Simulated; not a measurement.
# H_i (antibonding, by P) in BP (F-43m), charge −1, part 2 of 2

How does the lattice of BP (F-43m) respond to H_i (antibonding, by P) at charge −1, and which states lie at the filling edge? The model is a cell of 54 host atoms with 1 H put in.

Plane-wave PAW DFT, r2SCAN; relaxation and single points of a defect supercell at fixed charge in a uniform background.

So far: The structure; Relaxing the atoms, r2SCAN.

**3. Levels and charges at this geometry**

Level of this step: plane-wave PAW DFT, r2SCAN; single point of a charged defect supercell on the structure relaxed with r2SCAN; PAW set soft_1.

This run also reports how far each state near the gap is spread.

The input, qm1.point/input.yaml:

```yaml
crystal:
  checkpoint: "../qm1.relax.run"
  host: checkpoint
total_charge: -1
basis:
  ecutwfc: 500
  xc_grid: 2
hamiltonian:
  xc: r2scan
  pseudopotentials: { kind: paw, paw: { folder: soft_1 } }
kpoints:
  mp_grid: { grid: [2, 2, 2], shift: [0.5, 0.5, 0.5] }
scf:
  occupations: { method: fixed }
  max_iter: 80
output:
  forces: true
  eigenvalues: true
  charged_corrections:
    epsilon: 9.31
    static_epsilon: 9.42
    defect_position: [0.189277, 0.522611, 0.522611]
  eigenstates: { localisation: true }
  populations: true
  band_densities: [{ bands: [v1, v1] }, { bands: [c1, c1] }]
  write_density: true
  write_potential: true
  volumetric_format: npy
  elf: true
checkpoint:
  read: "../qm1.relax.run"
  write: "../qm1.point.run"
  compress: false
  write_wavefunctions: false
  write_every: 100000
```

On the command line:

```
> dft run input.yaml --threads 4 --pin off --max-ram 7536MiB --backend cpu --events-out ev --progress --plain --runs-dir out
```

Numbers of over 12 decimals in the logs are rounded to 6 here.

Log:

```text
[...]
crystal.checkpoint: the structure is that of <dir>, a `relax` run, at its step 6: its result, under r2scan at a charge of -1 e; 55 atoms read, 0 with a starting moment; crystal.structure_sha256 for this input is
[...]
Crystal: 55 atoms, lattice volume = 658.912 Å³
Basis set: ecut = 500 eV, 16625 PW (Γ), exchange–correlation on 144×144×144 points (8 copies of the dense FFT grid, shifted against one another)
Bands: 164, of which v1, the nominal top of the filled ones, is band 109 counted from 1 (108 counted from 0)
Symmetry: 1 space group operations
[...]
k-points: 4 of 8 (time reversal used)
[...]
SCF iter   1: F=—  HF=-24753.850262 eV  |F-HF|=—  |Δ(HF+E_count)|=         —  Δρ=2.05e-6  dr2=2.15e-8  dr2_τ=4.13e-10  ethr=3.13e-11  ⟨swp⟩=3.0  Hψ=1541  notcnv=0
[...]
SCF iter   2: F=-24753.850262 eV  HF=-24753.850262 eV  |F-HF|=5.52e-9  |Δ(HF+E_count)|=   8.96e-9  Δρ=1.28e-6  dr2=8.64e-9  dr2_τ=1.54e-10  ethr=9.88e-12  ⟨swp⟩=9.0  Hψ=3245  notcnv=0
SCF 1 converged in 2 iterations: F = -24753.850262 eV  dr2 = 8.64e-9
[...]
SCF converged after 2 iterations
Free energy (F): -24753.850262 eV
[...]
Internal energy: -24753.850262 eV  (E = F + TS)
E sigma→0 (E₀):  -24753.850262 eV
Fermi energy:    9.146802 eV
[...]
--- Forces (eV/Å), atoms counted from 1 ---
  atom   1  B      0.00126720     0.00058793     0.00105100
  atom   2  P      0.00230029     0.00181597     0.00196698
  [... 1 atom left out ...]
  atom   4  P      0.00195626    -0.00099342     0.00146258
  [... 3 atoms left out ...]
  atom   8  P      0.00204735     0.00155851    -0.00148810
  [... 1 atom left out ...]
  atom  10  P     -0.00007820    -0.00126787    -0.00243752
  [... 4 atoms left out ...]
  atom  15  B      0.00102303     0.00240777     0.00175971
  [... 1 atom left out ...]
  atom  17  B      0.00077462    -0.00125886     0.00137772
  [... 9 atoms left out ...]
  atom  27  B      0.00226723     0.00057230     0.00176877
  [... 1 atom left out ...]
  atom  29  B     -0.00204310    -0.00038128     0.00041090
  [... 3 atoms left out ...]
  atom  33  B     -0.00192166    -0.00168856     0.00170715
  [... 12 atoms left out ...]
  atom  46  P     -0.00190622     0.00196643     0.00092076
  [... 8 atoms left out ...]
  atom  55  H     -0.00265947    -0.00189270    -0.00477022
  max |Σ_I F_I| component: 4.79e-3 eV/Å
--- Charged-cell corrections in eV (Makov–Payne, q = -1.000 e, ε = 9.310 of the electrons, 9.420 with the ions) ---
[...]
E_corr1          = +0.256686  (monopole, q²α_M/2εL)
  F Makov-Payne    = n/a  (the rows are of the electrons' constant alone; dft place-levels tells what screens the charge)
[...]
--- Band table (eV) ---
[...]
[... further k-points left out ...]
--- Löwdin populations: 55 sites ---
  site symbol       q [e]
     0      B      3.6117
     1      P      4.3444
  [... 1 atom left out ...]
     3      P      4.3215
  [... 3 atoms left out ...]
     7      P      4.3214
  [... 1 atom left out ...]
     9      P      4.3189
  [... 4 atoms left out ...]
    14      B      3.6146
  [... 1 atom left out ...]
    16      B      3.6161
  [... 9 atoms left out ...]
    26      B      3.6146
  [... 1 atom left out ...]
    28      B      3.6161
  [... 3 atoms left out ...]
    32      B      3.6161
  [... 12 atoms left out ...]
    45      P      4.3215
  [... 8 atoms left out ...]
    54      H      1.2212
  spilling = 0.008435 (of n_electrons = 218.000000)
--- Band densities, each state counted as filled ---
  window                                       electrons  max residual (eV)  cut levels
  bands: [v1, v1]                               2.000000             2.7e-9           0
  bands: [c1, c1]                               2.000000             2.6e-5           1
```

The job ended after 30 s (4 threads of Arm Neoverse V1, shared host; peak memory 2.7 GiB).

From eigenstates.tsv, first k-point; energies on the run's zero. The participation number counts the atoms that a state is spread over, of 55; bands count from 0.

| spin | band | energy (eV) | occupation | participation | largest share on | share |
| --- | --- | --- | --- | --- | --- | --- |
| both | 103 | 7.490 | 2.00 | 52.8 | B31 | 0.03 |
| both | 104 | 7.490 | 2.00 | 52.8 | B53 | 0.03 |
| both | 105 | 7.658 | 2.00 | 52.2 | B35 | 0.03 |
| both | 106 | 8.421 | 2.00 | 52.9 | B31 | 0.03 |
| both | 107 | 8.421 | 2.00 | 52.9 | B53 | 0.03 |
| both | 108 | 8.681 | 2.00 | 9.4 | H55 | 0.30 |
| both | 109 | 10.476 | 0.00 | 53.7 | P38 | 0.02 |
| both | 110 | 10.476 | 0.00 | 53.7 | P38 | 0.02 |
| both | 111 | 10.594 | 0.00 | 51.2 | P38 | 0.03 |
| both | 112 | 10.796 | 0.00 | 50.8 | P54 | 0.03 |
| both | 113 | 10.796 | 0.00 | 50.8 | P24 | 0.03 |

Under r2SCAN at the first k-point of a 2×2×2 shifted mesh, the highest filled state is spread over 9 of 55 atoms, and the lowest empty one, 1.80 eV above it, is spread over 54 of 55 atoms.

Valence electrons by atom (Löwdin), nearest atoms first, with the excess over far atoms of the same element, which can also hold differences between inequivalent host sites (the log counts sites from 0):

| atom | distance from the centre (Å) | electrons | excess |
| --- | --- | --- | --- |
| H55 | 0.54 | 1.221 | - |
| P10 | 1.41 | 4.319 | -0.033 |
| B33 | 2.06 | 3.616 | 0.005 |
| B17 | 2.06 | 3.616 | 0.005 |
| B29 | 2.07 | 3.616 | 0.005 |
| P8 | 2.18 | 4.321 | -0.031 |
| P46 | 2.19 | 4.321 | -0.031 |
| P4 | 2.19 | 4.321 | -0.031 |

Smooth density of the highest filled band in the ac plane at fractional y = 0.523, through the centre, with atoms of H within 0.45 Å of it.

Values in Å⁻³, 13 rows by 16 columns, each cell a mean:
```
0.00 0.00 0.00 0.00 0.00 0.00 0.00 0.00 0.00 0.00 0.00 0.00 0.00 0.00 0.00 0.00
0.00 0.00 0.00 0.00 0.00 0.00 0.00 0.00 0.00 0.00 0.00 0.00 0.00 0.00 0.00 0.00
0.00 0.00 0.00 0.00 0.00 0.00 0.00 0.00 0.00 0.00 0.00 0.00 0.00 0.00 0.00 0.00
0.00 0.00 0.01 0.00 0.00 0.00 0.00 0.00 0.00 0.00 0.00 0.00 0.01 0.00 0.01 0.01
0.00 0.01 0.01 0.01 0.01 0.00 0.00 0.00 0.00 0.00 0.00 0.00 0.00 0.00 0.01 0.01
0.02 0.09 0.14 0.04 0.01 0.01 0.00 0.00 0.00 0.00 0.00 0.00 0.00 0.00 0.01 0.01
0.01 0.10 0.46 0.25 0.02 0.01 0.01 0.00 0.00 0.00 0.00 0.00 0.00 0.00 0.00 0.01
0.00 0.01 0.08 0.12 0.03 0.00 0.00 0.00 0.00 0.00 0.00 0.00 0.00 0.00 0.00 0.00
0.00 0.00 0.00 0.01 0.00 0.00 0.00 0.00 0.00 0.00 0.00 0.00 0.00 0.00 0.00 0.00
0.00 0.00 0.01 0.01 0.01 0.01 0.01 0.00 0.00 0.00 0.00 0.00 0.00 0.00 0.00 0.00
0.00 0.00 0.00 0.00 0.00 0.00 0.00 0.00 0.00 0.00 0.00 0.00 0.00 0.00 0.00 0.00
0.00 0.00 0.00 0.00 0.00 0.01 0.00 0.00 0.00 0.00 0.00 0.00 0.00 0.00 0.00 0.00
0.00 0.00 0.00 0.00 0.00 0.00 0.00 0.00 0.00 0.00 0.00 0.00 0.00 0.00 0.00 0.00
```
Columns run along a (9.8 Å), rows up along c (9.8 Å). Atoms in or near the plane, at fractional coordinates: H at (0.17, 0.50).

Smooth density of the lowest empty band in the ac plane at fractional y = 0.523, through the centre, with atoms of H within 0.45 Å of it.

Ten steps, logarithmic in the rise over the least value, from '_' (0.06 × 1e-2 Å⁻³) to '@' (3.17 × 1e-2 Å⁻³), each cell a mean:
```
------==++****--::::::----++++++--::......--==++++==--
++======++****++==++======++****--======----++****++==
**++++++++************++++++******++++++====++**##****
**++++++++++++++++******++++++++++++++++++++++++++****
==++++++++++++====++******++++++========++++==========
--====++++++==----==++******++++==----============----
::--==++++**++----====++++****++==::::--==========--::
..::--==******==::::--==++++****++::..::--========--::
::::::--++****++--::----==++**++==::..::--------::::--
==========++**++++++======++****++====----======++====
==++**####++++******++====++**##****++++======++****++
==--**%%@@%%++++******++++++++******++++++++++++++****
==::--##@@@@**====++++++++++++++====++++++++++++==++++
==--..--**##**==::--==++++++++====--====++++++++======
====--::--++++==::::--====++++++==----====++++**++==--
--==============::..::--==++****++--::::----++****==--
----====++**++--::::::::==++****==--::::::--++**++==::
++======++****--::------==++****++======--==++****++==
**++++==++++++==--========++**##**++**++++++++**##****
++**++++++++====--========++++++++++++++++++++******++
==++++++++++====--========++======--====++++++++++====
--==++++++++==------======++++==--::::--==++++++==--::
::====++++++==--::::--====++++++--....::--==++++++--::
::--====++**++--__..::--==++++++==..____::--==++++==::
```
Columns run along a (9.8 Å), rows up along c (9.8 Å). Atoms in or near the plane, at fractional coordinates: H at (0.17, 0.50).

Valence density in the ac plane at fractional y = 0.523, through the centre, with atoms of H within 0.45 Å of it. It is the smooth field of the valence electrons, not physical close to the nuclei.

Values in units of 1e-1 e/Å³, 13 rows by 16 columns, each cell a mean:
```
3.9 1.6 2.5 5.7 6.7 5.2 2.0 1.9 4.7 6.6 6.1 2.8 1.5 3.5 6.4 6.7
4.4 1.4 0.8 2.5 5.3 5.3 2.2 0.8 1.7 4.5 5.8 3.2 1.0 1.1 3.4 5.8
2.5 1.4 0.7 0.8 1.8 2.7 1.8 0.9 0.7 1.4 2.6 2.2 1.1 0.7 1.1 2.2
1.7 1.7 2.2 2.7 2.4 1.9 1.7 1.9 2.6 2.7 2.1 1.7 1.7 2.3 2.7 2.3
3.3 1.8 3.2 5.9 6.3 4.1 1.8 2.3 5.1 6.4 5.3 2.4 1.8 3.9 6.3 6.0
5.1 3.4 4.0 4.8 6.1 5.6 2.1 1.0 2.6 5.6 6.3 3.3 1.1 1.7 4.7 6.3
3.5 3.4 8.8 5.6 3.4 3.7 2.0 0.7 0.7 2.0 3.6 2.6 1.0 0.6 1.4 3.3
1.8 1.7 3.2 4.2 2.4 1.8 1.6 1.5 1.6 1.7 1.8 1.7 1.5 1.5 1.7 1.7
2.5 1.7 3.2 5.5 5.4 3.3 1.8 2.4 4.7 5.5 4.1 2.0 2.0 4.0 5.5 4.9
4.4 1.5 1.9 4.9 6.5 5.6 2.2 1.4 3.7 6.3 6.4 3.1 1.3 2.7 5.8 6.7
3.9 1.4 0.6 1.5 3.8 4.4 2.0 0.7 1.0 3.1 4.8 3.0 1.0 0.7 2.3 4.6
2.1 1.4 1.0 1.0 1.4 2.0 1.7 1.1 1.0 1.3 1.9 1.9 1.3 1.0 1.1 1.7
2.0 1.7 2.8 4.0 3.8 2.4 1.7 2.3 3.7 4.1 2.9 1.8 2.0 3.3 4.2 3.4
```
Columns run along a (9.8 Å), rows up along c (9.8 Å). Atoms in or near the plane, at fractional coordinates: H at (0.17, 0.50).

From the caveats of place-levels on the r2SCAN run of this state at a 2×2×2 shifted mesh, each cut to its opening words:

- charge −1: its alignment with the host at atomic sites is doubtful: the mean over the far sites moves by +0.0552 eV from their farther parts to their nearer, more than [...]

**4. What came out**

```
charge                                                                 : −1
total moment                                                           : none, the run has no spin polarisation
energy gained in the first finished relaxation of this state as set up : 1.84 eV, from the start as set up
largest displacement from the places given at the start                : 0.54 Å
neighbours of H55                                                      : P 1.94, P 1.95, P 1.95, P 1.95, B 2.32, B 2.32, B 2.32, B 2.33, B 2.33, B 2.33 Å
correction by place-levels, image charge and alignment (r2SCAN)        : 0.21 eV
highest filled state at the first k-point                              : spread over 9 of 55 atoms
lowest empty state at the first k-point                                : 1.80 eV above it, spread over 54 of 55 atoms
```

At charge −1 the cell relaxes by 1.84 eV from its start (a figure that depends in part on that start) in its first finished relaxation; after the last one (r2SCAN) atoms stand up to 0.54 Å from the places given at the start; at the first k-point the highest filled state is spread over 9 of 55 atoms and the lowest empty one lies 1.80 eV above it. place-levels (r2SCAN) holds charge −1 at 0 μB, and puts (0/−1) at 0.75 eV (no change of the lowest state) above the valence top, with a gap of 1.47 eV. The energy fell by 1.844 eV from the randomly displaced start; against the sites as typed, H55 ends farthest off, by 0.54 Å, once the mean shift is taken out. Against a neutral run at the same places, place-levels reads the difference in charge as narrow (1.24 Å where it is widest against the cell, wide from 1.38 Å); the carrier so read can be that of either run. What this leaves open: r2SCAN makes the gap too small and tends to spread out bound carriers.

[Logs are printed without paths, hosts, clocks, repeated set-up lines and the standing remarks that a program may print on its own settings, such as how far it seeks lower states.]

[Hosts, paths, dates, database ids (printed as entryN), source tags and the programs' standing remarks are cut or masked in the printed files.]

[A defect's name tells the site on which it was built; relaxed atoms can leave that site.]

[For some hosts the program warned that the k-mesh of the response run may be too coarse for force constants and the static dielectric constant; such warnings are not shown here.]
